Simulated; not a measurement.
## How well the gap of MoS2 (P6_3/mmc) can be computed

Wanted: the gap of MoS2 (P6_3/mmc) by functionals, hybrids and G0W0, carried to the basis limit, with what remains uncertain.

Method: density functionals, hybrids, G0W0, plane waves, PAW.

The database entry behind the starting cell differs from later determinations by our own check (about 0.3 % long), so it need not match the best structure at ambient conditions.

### Step 1. Starting point

It takes space group P6_3/mmc (No. 194, hexagonal). Conventional cell: a = 3.169 Å, b = 3.169 Å, c = 12.324 Å, α = 90.00°, β = 90.00°, γ = 120.00°. Nearest to Mo lie 6 S at 2.41 Å. Nearest to S lie 3 Mo at 2.41 Å. Farther neighbours and most contacts between anions are not listed.

The cell and positions come from the Crystallography Open Database and are kept as given unless a step says otherwise.

### Step 2. PBE bands

Levels along a band path, at the cheap level, show where the edges lie and whether the meshes to come will hold them.

This step: DFT, PBE, plane waves, PAW; PAW set soft_1.

Contents of input.yaml:

```yaml
crystal:
  lattice:
    - [3.169, 0.0, 0.0]
    - [-1.5845, 2.7444345046, 0.0]
    - [0.0, 0.0, 12.324]
  atoms:
    - { symbol: Mo, position: [0.3333333333, 0.6666666667, 0.25] }
    - { symbol: Mo, position: [0.6666666667, 0.3333333333, 0.75] }
    - { symbol: S, position: [0.3333333333, 0.6666666667, 0.623] }
    - { symbol: S, position: [0.6666666667, 0.3333333333, 0.123] }
    - { symbol: S, position: [0.3333333333, 0.6666666667, 0.877] }
    - { symbol: S, position: [0.6666666667, 0.3333333333, 0.377] }
kpoints:
  mp_grid: { grid: [12, 12, 2] }
  band_path:
    path:
      - [[0.0, 0.0, 0.0], [0.5, 0.0, 0.0], [0.33333333, 0.33333333, 0.0], [0.0, 0.0, 0.0], [0.0, 0.0, 0.5], [0.5, 0.0, 0.5], [0.33333333, 0.33333333, 0.5], [0.0, 0.0, 0.5]]
      - [[0.5, 0.0, 0.5], [0.5, 0.0, 0.0]]
      - [[0.33333333, 0.33333333, 0.5], [0.33333333, 0.33333333, 0.0]]
    npoints: 10
hamiltonian:
  xc: pbe
  pseudopotentials: { kind: paw, paw: { folder: soft_1 } }
scf:
  occupations: { method: fermi_dirac, width: 0.02 }
  n_extra_bands: 6
output:
  eigenvalues: true
  write_density: true
  write_potential: true
  elf: true
  volumetric_format: npy
```

Command:

```console
> dft run input.yaml --threads 4 --pin off --max-ram 138240MiB --backend cuda --events-out ev --progress --plain --runs-dir out --devices 1 --max-vram 26GiB
```

Numbers of over 12 decimals in the logs are rounded to 6 here.

Output:

```text
scf.n_extra_bands = 6 over 26 filled bands (N_el = 52.0): the run solves 32 bands
GPUs: using 1 of 1 available (devices: 1).
Engine: dft, x86_64-unknown-linux-gnu
Pseudopotentials: kind: paw
Pseudopotential: Mo, paw, valence charge 14, recommended cutoff 420 eV (normal), soft_1/Mo.paw
Pseudopotential: S, paw, valence charge 6, recommended cutoff 420 eV (normal), soft_1/S.paw
Functional definition: PBE
  parameter kappa = 0.804
  parameter beta = 0.066725
  exchange = pbe_x(kappa = kappa, mu = beta*pi^2/3)
  correlation = pbe_c(beta = beta)
device memory: the entry about to start is reckoned to put 2.7 GiB on a device that reports 52.0 GiB free (of which the cap on the GPU budget leaves the run 26.0 GiB)
GPU FFT provider: cuFFT
GPU libraries: cuBLAS 13.8.2, cuFFT 12.4.0, cuSOLVER 12.3.4
Crystal: 6 atoms, lattice volume = 107.183 Å³
Basis set: ecut = 420 eV, 2081 PW (Γ)
Bands: 32, of which v1, the nominal top of the filled ones, is band 26 counted from 1 (25 counted from 0)
Symmetry: 24 space group operations
Space group: P63/mmc (ITA 194), of the structure as read, at distance tolerance 4.8e-5 Å
k-points: 38 of 288
Non-local potential: Mo, projectors of the file, l = 0: 3, l = 1: 2, l = 2: 2, l = 3: 1
Non-local potential: S, projectors of the file, l = 0: 2, l = 1: 2, l = 2: 1
PAW form: soft (Blöchl's): semilocal exchange-correlation on the pseudo side does not see the compensation charge
PAW one-centre angular grid: Mo, 590 points (default); XC on 64 Gauss nodes
PAW one-centre angular grid: S, 110 points (default); XC on 64 Gauss nodes
Initial density: superposition of atomic densities (chi_scale 0.1, normalization cell, long waves kept (reshape's long-wave potential 0.07 eV rms))
Initial wavefunctions: pseudopotential atomic-orbital guess
GPU buffer pool allocated for 51840 grid points (all kernels)
GPU transforms: local potential and band sums: pruned to the plane-wave sphere, on 24×24×90
Functional: x = pbe(κ = 0.804, μ = 0.219515), c = pbe(β = 0.066725)
SCF iter   1: F=—  HF=-13527.129012 eV  |F-HF|=—  |Δ(HF+E_count)|=         —  Δρ=6.09e-2  dr2=5.01e0  ethr=3.10e-3  ⟨swp⟩=9.1  Hψ=6716  notcnv=0
preconditioner: auto → Resta (q_TF=auto, 2.418 Å⁻¹)  ε∞=7.9  [insulator: Δε(μ)=0.762 eV  Ē_g=8.169 eV  σ=0.020 eV  W_gap=1.00  n_scr=26 (ndim 8)  ℏωp=21.5 eV  f_vac=0.001  D(μ)=0.00/eV (n_scr^D=0)  ε∞_Penn≈7.9]
SCF iter   2: F=—  HF=-13525.971958 eV  |F-HF|=—  |Δ(HF+E_count)|=    1.16e0  Δρ=3.17e-2  dr2=1.34e0  ethr=3.10e-3  ⟨swp⟩=2.4  Hψ=2301  notcnv=0
SCF iter   3: F=—  HF=-13525.609241 eV  |F-HF|=—  |Δ(HF+E_count)|=   3.63e-1  Δρ=5.61e-3  dr2=4.81e-2  ethr=2.58e-3  ⟨swp⟩=2.8  Hψ=2154  notcnv=0
SCF iter   4: F=—  HF=-13525.608435 eV  |F-HF|=—  |Δ(HF+E_count)|=   8.06e-4  Δρ=1.34e-3  dr2=2.58e-3  ethr=9.25e-5  ⟨swp⟩=2.4  Hψ=2226  notcnv=0  defer=19
SCF iter   5: F=—  HF=-13525.610400 eV  |F-HF|=—  |Δ(HF+E_count)|=   1.96e-3  Δρ=5.03e-4  dr2=4.55e-4  ethr=4.95e-6  ⟨swp⟩=2.5  Hψ=2583  notcnv=0  defer=19
SCF iter   6: F=—  HF=-13525.610596 eV  |F-HF|=—  |Δ(HF+E_count)|=   1.96e-4  Δρ=9.16e-5  dr2=1.14e-5  ethr=8.75e-7  ⟨swp⟩=2.1  Hψ=1774  notcnv=0  defer=19
SCF iter   7: F=—  HF=-13525.610664 eV  |F-HF|=—  |Δ(HF+E_count)|=   6.77e-5  Δρ=2.58e-5  dr2=6.01e-7  ethr=2.18e-8  ⟨swp⟩=2.5  Hψ=2064  notcnv=0  defer=19
SCF iter   8: F=-13525.610665 eV  HF=-13525.610665 eV  |F-HF|=2.83e-8  |Δ(HF+E_count)|=   1.72e-6  Δρ=4.58e-6  dr2=3.36e-8  ethr=1.92e-10  ⟨swp⟩=7.6  Hψ=4630  notcnv=0
SCF 1 converged in 8 iterations: F = -13525.610665 eV  dr2 = 3.36e-8
[...]
device memory: the entry about to start is reckoned to put 4.0 GiB on a device that reports 51.9 GiB free (of which the cap on the GPU budget leaves the run 26.0 GiB)
NSCF: frozen V_eff on 93 k-points, pencils in batches of 32, up to order 144
SCF converged after 8 iterations
Free energy (F): -13525.610665 eV
Harris-Foulkes:  -13525.610665 eV  (|F-HF|=2.83e-8)
Internal energy: -13525.610665 eV  (E = F + TS)
E sigma→0 (E₀):  -13525.610665 eV
Fermi energy:    11.316721 eV
--- Per-component energies (eV) ---
  E_band       = -312.681048
  E_kinetic    = 1268.381975
  E_local      = -3914.530831  (includes V_loc(G=0)·N_el)
  E_nonlocal   = 433.745203
  E_hartree    = 1514.132363
  E_xc         = -708.952782
  E_vxc        = -771.574701  (∫ρ·V_xc dr)
  E_paw        = -8857.170238  (= ΣΔE_a)
  E_vpaw       = -356.972143  (= ΣTr[D̂ρ^β])
  E_aug_tail   = 0.000091  (compensation charges beyond the density's cutoff)
  E_ewald      = -3261.216446
  E_smearing   = -0.000000  (= −TS)
  E_closure    = 0.000000  (closes the sum)
  Σ components = -13525.610665   (vs F -13525.610665, Δ=0.00e0)
--- Band table (eV; the first three rows and the last of 38) ---
  k-point 0: bands = [... 22 lower, 8.7626, 9.7077, 9.7452, 10.8921, 12.9899, 12.9899, 13.0181, 13.0181, ... 2 higher]
  k-point 1: bands = [... 22 lower, 8.7393, 8.7393, 10.6257, 10.6257, 12.9954, 12.9954, 12.9954, 12.9954, ... 2 higher]
  k-point 2: bands = [... 22 lower, 8.8438, 9.7546, 9.8489, 10.6878, 12.8733, 12.9140, 12.9778, 13.0273, ... 2 higher]
  k-point 37: bands = [... 22 lower, 8.0209, 8.0209, 10.1956, 10.1956, 11.9414, 11.9414, 13.1942, 13.1942, ... 2 higher]
```

Run time: 7 s. Hardware: 1 × NVIDIA H100 80GB HBM3 (shared by 3 runs) with 4 threads of AMD EPYC 7R13 (Zen 3), shared host; peak memory 0.95 GiB.

Reading the cycles: dr2 is the Hartree energy of the density residual (eV), the measure of convergence; HF is the Harris–Foulkes estimate of the energy, which meets the free energy F at convergence.

This step gave:

```
filled bands         : 26
gap                  : 0.8851 eV
valence top at       : Γ
conduction bottom at : k = (0.167, 0.167, 0.000)
least direct gap     : 1.654 eV
```

The gap is indirect, with the least direct gap 0.77 eV higher.

Electronic bands along the path, in eV, zero at the top of the highest nominally filled band:

| point | band 23 | band 24 | band 25 | band 26 | band 27 | band 28 | band 29 | band 30 |
| --- | --- | --- | --- | --- | --- | --- | --- | --- |
| Γ | -2.13 | -1.18 | -1.15 | 0.00 | 2.10 | 2.10 | 2.13 | 2.13 |
| halfway | -2.30 | -1.60 | -1.49 | -1.36 | 1.21 | 1.59 | 1.80 | 2.04 |
| M | -1.73 | -1.53 | -1.40 | -1.28 | 1.60 | 1.64 | 2.00 | 2.26 |
| halfway | -2.78 | -2.34 | -1.09 | -0.91 | 1.45 | 1.56 | 2.30 | 2.41 |
| K | -2.69 | -2.69 | -0.77 | -0.61 | 1.05 | 1.05 | 1.84 | 2.83 |
| halfway | -1.80 | -1.59 | -1.49 | -1.46 | 0.89 | 1.62 | 1.71 | 1.80 |
| Γ | -2.13 | -1.18 | -1.15 | 0.00 | 2.10 | 2.10 | 2.13 | 2.13 |
| halfway | -2.14 | -1.84 | -0.63 | -0.06 | 2.10 | 2.10 | 2.12 | 2.12 |
| A | -2.15 | -2.15 | -0.27 | -0.27 | 2.10 | 2.10 | 2.10 | 2.10 |
| halfway | -2.05 | -2.05 | -1.38 | -1.38 | 1.55 | 1.55 | 1.69 | 1.69 |
| L | -1.63 | -1.63 | -1.33 | -1.33 | 1.62 | 1.62 | 2.14 | 2.14 |
| halfway | -2.60 | -2.60 | -0.99 | -0.99 | 1.50 | 1.50 | 2.33 | 2.33 |
| H | -2.87 | -2.87 | -0.70 | -0.70 | 1.05 | 1.05 | 2.30 | 2.30 |
| halfway | -1.75 | -1.75 | -1.47 | -1.47 | 1.22 | 1.22 | 1.82 | 1.82 |
| A | -2.15 | -2.15 | -0.27 | -0.27 | 2.10 | 2.10 | 2.10 | 2.10 |
| jump to L | -1.63 | -1.63 | -1.33 | -1.33 | 1.62 | 1.62 | 2.14 | 2.14 |
| halfway | -1.70 | -1.56 | -1.38 | -1.29 | 1.60 | 1.63 | 2.04 | 2.22 |
| M | -1.73 | -1.53 | -1.40 | -1.28 | 1.60 | 1.64 | 2.00 | 2.26 |
| jump to H | -2.87 | -2.87 | -0.70 | -0.70 | 1.05 | 1.05 | 2.30 | 2.30 |
| halfway | -2.77 | -2.77 | -0.75 | -0.64 | 1.05 | 1.05 | 1.97 | 2.68 |
| K | -2.69 | -2.69 | -0.77 | -0.61 | 1.05 | 1.05 | 1.84 | 2.83 |

Electrostatic potential energy in the ac plane at fractional y = 0.333, with atoms of Mo and S within 0.2 Å of it. With pseudopotentials it is smooth inside the atoms' cores, unlike the true potential.

Ten even steps from '_' (-44 eV) to '@' (15 eV), each cell a mean:
```
@@@@@@@@@@@@@@@@@@@@@@@@@@@@@@@@
@@@@@@@@@@@@@@@@@@@@@@@@@@@@@@@@
%%%%####%%%%@@@@@@@@@@@@@@@@@@@@
%%%%%%%%%%%%%%%%%%%%%%%%%%%%%%%%
%%%%@@@@@@%%##**==::::::::--++##
##%%@@@@%%%%**::____________..++
##%%@@@@%%%%**--____________::++
%%%%%%%%%%%%%%##**++====++**##%%
%%%%####%%%%%%@@@@@@@@@@@@@@@@@@
@@%%%%%%%%%%@@@@@@@@@@@@@@@@@@@@
@@@@@@@@@@@@@@@@@@@@@@@@@@@@@@@@
@@@@@@@@@@@@@@@@@@@@@@@@@@@@@@@@
@@@@@@@@@@@@@@@@@@@@@@@@@@@@@@@@
@@@@@@@@@@@@@@%%**++======++##%%
%%@@@@@@@@@@##++::::----::..==##
%%@@@@@@@@%%%%**--::::::::--++##
%%%%%%##%%%%%%%%%%##****####%%%%
##****++**##%%%%%%@@@@@@@@@@%%%%
####******##%%%%%%%%%%%%%%%%%%%%
%%%%%%%%%%%%%%##**++======**##%%
%%@@@@@@@@%%##++::::----::..==##
@@@@@@@@@@@@%%**--::::::::::++##
@@@@@@@@@@@@@@@@%%##****####%%@@
@@@@@@@@@@@@@@@@@@@@@@@@@@@@@@@@
```
Columns run along a (3.2 Å; values clipped at the 3rd and 97th percentile), rows up along c (12.3 Å). Atoms in or near the plane, at fractional coordinates: Mo at (0.67, 0.75), S at (0.67, 0.12), S at (0.67, 0.38).

Valence density in the ac plane at fractional y = 0.333, with atoms of Mo and S within 0.2 Å of it. It is the smooth field of the valence electrons, not physical close to the nuclei.

Ten steps, logarithmic in the rise over the least value, from '_' (0.0 e/Å³) to '@' (6.8 e/Å³), each cell a mean:
```
__..........____________________
::--------::::....________....::
--==========----::::....::::::--
==============------====--------
------------==++**##%%%%##**++==
==----------++##%%@@@@@@@@@@##**
==----------++**%%@@@@@@@@%%##++
================++********++====
============--------::::::------
--========----::::..........::--
..::::::::::....____________....
________________________________
____________..::::--------::::..
::....__..::--==++++++++++++==--
--::::::::--==++**++====++**++++
==--::::----==++**++++++++**++++
------------======++++++++======
==++++++++====------------------
====++++======------------------
==----------==++++++++++++++++==
==--::::::--==++**++====++**++++
--::....::--==++++++++++++**++==
....______..::--==++++++++==--::
______________....::::::::....__
```
Columns run along a (3.2 Å), rows up along c (12.3 Å). Atoms in or near the plane, at fractional coordinates: Mo at (0.67, 0.75), S at (0.67, 0.12), S at (0.67, 0.38).

### Step 3. PBE+SOC

Spin-orbit coupling can split or shift the edges; a non-collinear run measures by how much.

This step: DFT, PBE with spin-orbit coupling, plane waves, PAW; PAW set soft_1.

Contents of input.yaml:

```yaml
crystal:
  lattice:
    - [3.169, 0.0, 0.0]
    - [-1.5845, 2.7444345046, 0.0]
    - [0.0, 0.0, 12.324]
  atoms:
    - { symbol: Mo, position: [0.3333333333, 0.6666666667, 0.25] }
    - { symbol: Mo, position: [0.6666666667, 0.3333333333, 0.75] }
    - { symbol: S, position: [0.3333333333, 0.6666666667, 0.623] }
    - { symbol: S, position: [0.6666666667, 0.3333333333, 0.123] }
    - { symbol: S, position: [0.3333333333, 0.6666666667, 0.877] }
    - { symbol: S, position: [0.6666666667, 0.3333333333, 0.377] }
kpoints:
  mp_grid: { grid: [12, 12, 2] }
  band_path:
    path:
      - [0.0, 0.0, 0.0]
      - [0.5, 0.0, 0.0]
      - [0.33333333, 0.33333333, 0.0]
      - [0.0, 0.0, 0.5]
      - [0.5, 0.0, 0.5]
      - [0.33333333, 0.33333333, 0.5]
      - [0.1666666667, 0.1666666667, 0.0]
    npoints: 1
hamiltonian:
  xc: pbe
  pseudopotentials: { kind: paw_fr, paw: { folder: soft_1 } }
scf:
  occupations: { method: fermi_dirac, width: 0.02 }
  n_extra_bands: 12
magnetization:
  noncollinear: true
  spin_orbit: true
output:
  eigenvalues: true
```

Output:

```text
[...]
GPUs: using 1 of 1 available (devices: 1).
[...]
non-collinear run that drives no moment, with spin-orbit: no starting moment large enough to seed its density (crystal.atoms[].spin), no starting occupations that ask for one, no magnetisation constraint and no magnetic field, so the semilocal B_xc is pinned to zero
[...]
GPU FFT provider: cuFFT
[...]
k-point 0: bands = [... 48 lower, 9.7521, 9.7521, 10.8968, 10.8968, 12.9481, 12.9481, 12.9769, 12.9769, ... 8 higher]
  k-point 1: bands = [... 48 lower, 10.6297, 10.6297, 10.6297, 10.6297, 12.9554, 12.9554, 12.9554, 12.9554, ... 8 higher]
  k-point 2: bands = [... 48 lower, 9.8517, 9.8517, 10.6919, 10.6919, 12.8639, 12.8639, 12.9051, 12.9051, ... 8 higher]
  k-point 37: bands = [... 48 lower, 10.1244, 10.1244, 10.2707, 10.2707, 11.9388, 11.9388, 11.9417, 11.9417, ... 8 higher]
[key lines of the parts left out:]
SCF converged after 9 iterations
Magnetization: |M| = 0.0000 μB,  M = (+0.0000, +0.0000, +0.0000) μB
Free energy (F): -13527.967839 eV
Fermi energy:    11.318669 eV
```

Run time: 13 s. Hardware: 1 × NVIDIA H100 80GB HBM3 (shared by 3 runs) with 4 threads; peak memory 0.95 GiB.

Numbers from this step:

```
gap                  : 0.8796 eV
valence top at       : Γ
conduction bottom at : k = (0.167, 0.167, 0.000)
least direct gap     : 1.621 eV
```

The gap stands −0.01 eV against PBE.

### Step 4. HSE06

The screened hybrid is the usual rung above semilocal functionals: a quarter of exact exchange, cut off beyond a few ångström.

This step: DFT, HSE06, plane waves, PAW; PAW set soft_1.

input.yaml, as its differences from that of step 3:

```diff
@@ -13,3 +13,3 @@
 kpoints:
-  mp_grid: { grid: [12, 12, 2] }
+  mp_grid: { grid: [6, 6, 2] }
   band_path:
@@ -25,11 +25,12 @@
 hamiltonian:
-  xc: pbe
-  pseudopotentials: { kind: paw_fr, paw: { folder: soft_1 } }
+  xc: hse06
+  pseudopotentials: { kind: paw, paw: { folder: soft_1 } }
 scf:
-  occupations: { method: fermi_dirac, width: 0.02 }
-  n_extra_bands: 12
-magnetization:
-  noncollinear: true
-  spin_orbit: true
+  occupations: { method: fixed }
+  n_extra_bands: 6
 output:
   eigenvalues: true
+  write_density: true
+  write_potential: true
+  elf: true
+  volumetric_format: npy
```

Output:

```text
[...]
GPUs: using 1 of 1 available (devices: 1).
[...]
davidson cushion auto → on  (no smearing: the cushion is to keep the highest requested band from converging to the state above it; pin scf.eigensolver.cushion to override)
[...]
GPU FFT provider: cuFFT
GPU libraries: cuBLAS 13.8.2, cuFFT 12.4.0, cuSOLVER 12.3.4
Crystal: 6 atoms, lattice volume = 107.183 Å³
Basis set: ecut = 420 eV, 2081 PW (Γ)
[...]
Fermi energy:    10.517079 eV
[...]
--- Band table (eV; the first three rows and the last of 14) ---
  k-point 0: bands = [... 22 lower, 8.1896, 9.1006, 9.2673, 10.5171, 13.3394, 13.3394, 13.3709, 13.3709, ... 2 higher]
  k-point 1: bands = [... 22 lower, 8.1624, 8.1624, 10.2084, 10.2084, 13.3434, 13.3434, 13.3434, 13.3434, ... 2 higher]
  k-point 2: bands = [... 22 lower, 8.1971, 9.1315, 9.2011, 9.6733, 12.6395, 13.0197, 13.1042, 13.2370, ... 2 higher]
  k-point 13: bands = [... 22 lower, 7.2340, 7.2340, 9.8216, 9.8216, 12.0333, 12.0333, 13.5854, 13.5854, ... 2 higher]
[key lines of the parts left out:]
Free energy (F): -13531.627875 eV
```

Elapsed: 14 s, on 1 × NVIDIA H100 80GB HBM3 (shared by 3 runs) with 4 threads; peak memory 1.3 GiB.

This step gave:

```
gap                  : 1.445 eV
valence top at       : Γ
conduction bottom at : k = (0.167, 0.167, 0.000)
least direct gap     : 2.116 eV
```

The gap stands +0.56 eV against PBE.

### Step 5. HSE06+SOC

This step: DFT, HSE06 with spin-orbit coupling, plane waves, PAW; PAW set soft_1.

input.yaml, as its differences from that of step 4:

```diff
@@ -26,11 +26,10 @@
   xc: hse06
-  pseudopotentials: { kind: paw, paw: { folder: soft_1 } }
+  pseudopotentials: { kind: paw_fr, paw: { folder: soft_1 } }
 scf:
-  occupations: { method: fixed }
-  n_extra_bands: 6
+  occupations: { method: fermi_dirac, width: 0.02 }
+  n_extra_bands: 12
+magnetization:
+  noncollinear: true
+  spin_orbit: true
 output:
   eigenvalues: true
-  write_density: true
-  write_potential: true
-  elf: true
-  volumetric_format: npy
```

Output:

```text
[...]
GPUs: using 1 of 1 available (devices: 1).
[...]
GPU FFT provider: cuFFT
GPU libraries: cuBLAS 13.8.2, cuFFT 12.4.0, cuSOLVER 12.3.4
Crystal: 6 atoms, lattice volume = 107.183 Å³
Basis set: ecut = 420 eV, 2081 PW (Γ)
Bands: 64, of which v1, the nominal top of the filled ones, is band 52 counted from 1 (51 counted from 0)
Symmetry: 24 space group operations + 24 with time reversal
[...]
--- Band table (eV; the first three rows and the last of 14) ---
  k-point 0: bands = [... 48 lower, 9.2767, 9.2767, 10.5235, 10.5235, 13.2906, 13.2906, 13.3228, 13.3228, ... 8 higher]
  k-point 1: bands = [... 48 lower, 10.2141, 10.2141, 10.2141, 10.2141, 13.2974, 13.2974, 13.2974, 13.2974, ... 8 higher]
  k-point 2: bands = [... 48 lower, 9.2085, 9.2085, 9.6780, 9.6780, 12.6380, 12.6380, 13.0197, 13.0197, ... 8 higher]
  k-point 13: bands = [... 48 lower, 9.7317, 9.7317, 9.9176, 9.9176, 12.0239, 12.0239, 12.0407, 12.0407, ... 8 higher]
[key lines of the parts left out:]
Magnetization: |M| = 0.0000 μB,  M = (+0.0000, +0.0000, +0.0000) μB
Free energy (F): -13529.459809 eV
Fermi energy:    11.223989 eV
```

Run time: 44 s. Hardware: 1 × NVIDIA H100 80GB HBM3 (shared by 3 runs) with 4 threads; peak memory 2.1 GiB; 85 s of CPU time.

Numbers from this step:

| Property | Result |
| --- | --- |
| gap | 1.438 eV |
| valence top at | Γ |
| conduction bottom at | k = (0.167, 0.167, 0.000) |
| least direct gap | 2.063 eV |

The gap stands −0.01 eV against HSE06.

(Part 1 of 3 ends here.)

[Paths, hosts, dates, memory and timing lines, banners, echoed tables and standing remarks are left out of the program output.]

[Logs are printed without paths, hosts, clocks, repeated set-up lines and the standing remarks that a program may print on its own settings, such as how far it seeks lower states.]

[Runs of the session that timed out or met a known fault of the program may be left out.]

[Cells called generated may have been cut or substituted from an entry of the Crystallography Open Database or the Materials Project.]

[Hosts, paths, dates, database ids (printed as entryN), source tags and the programs' standing remarks are cut or masked in the printed files.]
